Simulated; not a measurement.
An input for the program (ZnGeP2 (I-42d)):

```yaml
crystal:
  lattice:
    - [-2.73, 2.73, 5.38]
    - [2.73, -2.73, 5.38]
    - [2.73, 2.73, -5.38]
  atoms:
    - { symbol: Zn, position: [0.0, 0.0, 0.0] }
    - { symbol: Zn, position: [0.75, 0.25, 0.5] }
    - { symbol: Ge, position: [0.5, 0.5, 0.0] }
    - { symbol: Ge, position: [0.25, 0.75, 0.5] }
    - { symbol: P, position: [0.375, 0.3778258651, 0.5028258651] }
    - { symbol: P, position: [0.6221741349, 0.125, 0.9971741349] }
    - { symbol: P, position: [0.875, 0.8721741349, 0.4971741349] }
    - { symbol: P, position: [0.1278258651, 0.625, 0.0028258651] }
kpoints:
  mp_grid: { grid: [4, 4, 4] }
hamiltonian:
  xc: pbe
  pseudopotentials: { kind: paw, paw: { folder: soft_1 } }
scf:
  occupations: { method: fixed }
gw:
  n_empty_bands: 364
  ecut_chi: 100
  qp_bands: [v2, c2]
  qp_kpoints: band_edges
  screening: { model: contour_deformation }
```

The database entry behind the starting cell differs from later determinations by our own check (c about 0.5 % long), so it need not match the best structure at ambient conditions.

```sh
dft run input.yaml --threads 2 --pin off --max-ram 73728MiB --backend cuda --events-out ev --progress --plain --runs-dir out --devices 1 --max-vram 13GiB
```

Q: How long will it take on 1 × NVIDIA H100 80GB HBM3 (shared by 6 runs) with 2 threads of AMD EPYC 7R13 (Zen 3), shared host, and how much memory?

It took 32 s; on shared hardware allow 16 s to 65 s. Peak host memory was 1.7 GiB. The sizes that set the cost: 3081 plane waves a state, 13 irreducible k points, 400 bands summed, 381 plane waves in the screening and 9 SCF cycles.

The screening grows as filled bands × empty bands × pairs of k points, times the square of the screening basis for the matrix.

[Paths, hosts, dates, memory and timing lines, banners, echoed tables and standing remarks are left out of the program output.]

[Logs are printed without paths, hosts, clocks, repeated set-up lines and the standing remarks that a program may print on its own settings, such as how far it seeks lower states.]

[Runs of the session that timed out or met a known fault of the program may be left out.]

[Cells called generated may have been cut or substituted from an entry of the Crystallography Open Database or the Materials Project.]

[Hosts, paths, dates, database ids (printed as entryN), source tags and the programs' standing remarks are cut or masked in the printed files.]
